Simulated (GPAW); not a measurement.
Planning a run of GPAW 26.7.0 on Mg2Ge (Fm-3m). The input:

```python
import json
import numpy as np
from gpaw.mpi import world
from gpaw.response.g0w0 import G0W0

gw = G0W0('full.gpw',
    filename='gw',
    kpts=[0, 5],
    bands=(10, 14),
    ecut=90,
    nbands=125,
    integrate_gamma='WS',
    ppa=True)
gw.calculate()
res = {mode: {k: v for k, v in r.items() if k != 'sigma_eskwn'}
       for mode, r in gw.all_results.items()}

if world.rank == 0:
    with open('result.json', 'w') as f:
        json.dump(res, f, default=lambda x: x.tolist())
```

The database entry behind the starting cell differs from later determinations by our own check (0.1 to 0.3 % short, probably kX units), so it need not match the best structure at ambient conditions.

```sh
mpirun -n 4 gpaw python run.py
```

The stored states that it reads are on a 4×4×4 mesh. The structure is cubic, space group Fm-3m (No. 225). Conventional cell: a = 6.378 Å, b = 6.378 Å, c = 6.378 Å, α = 90.00°, β = 90.00°, γ = 90.00°. Nearest to Mg lie 4 Ge at 2.76 Å. Ge has 8 Mg at 2.76 Å nearest. Farther neighbours are not listed.

**Question.** How long will it take on 4 MPI ranks of Intel Xeon Platinum 8559C (Emerald Rapids), shared host, and how much memory?

It took 32 s; on shared hardware allow 16 s to 63 s. Peak host memory was 1.3 GiB.

The screening grows as filled bands × empty bands × pairs of k points, times the square of the screening basis for the matrix.

[Paths, hosts, dates, memory and timing lines, banners, echoed tables and standing remarks are left out of the program output.]

[Logs are printed without paths, hosts, clocks, repeated set-up lines and the standing remarks that a program may print on its own settings, such as how far it seeks lower states.]

[Runs of the session that timed out or met a known fault of the program may be left out.]

[Hosts, paths, dates, database ids (printed as entryN), source tags and the programs' standing remarks are cut or masked in the printed files.]
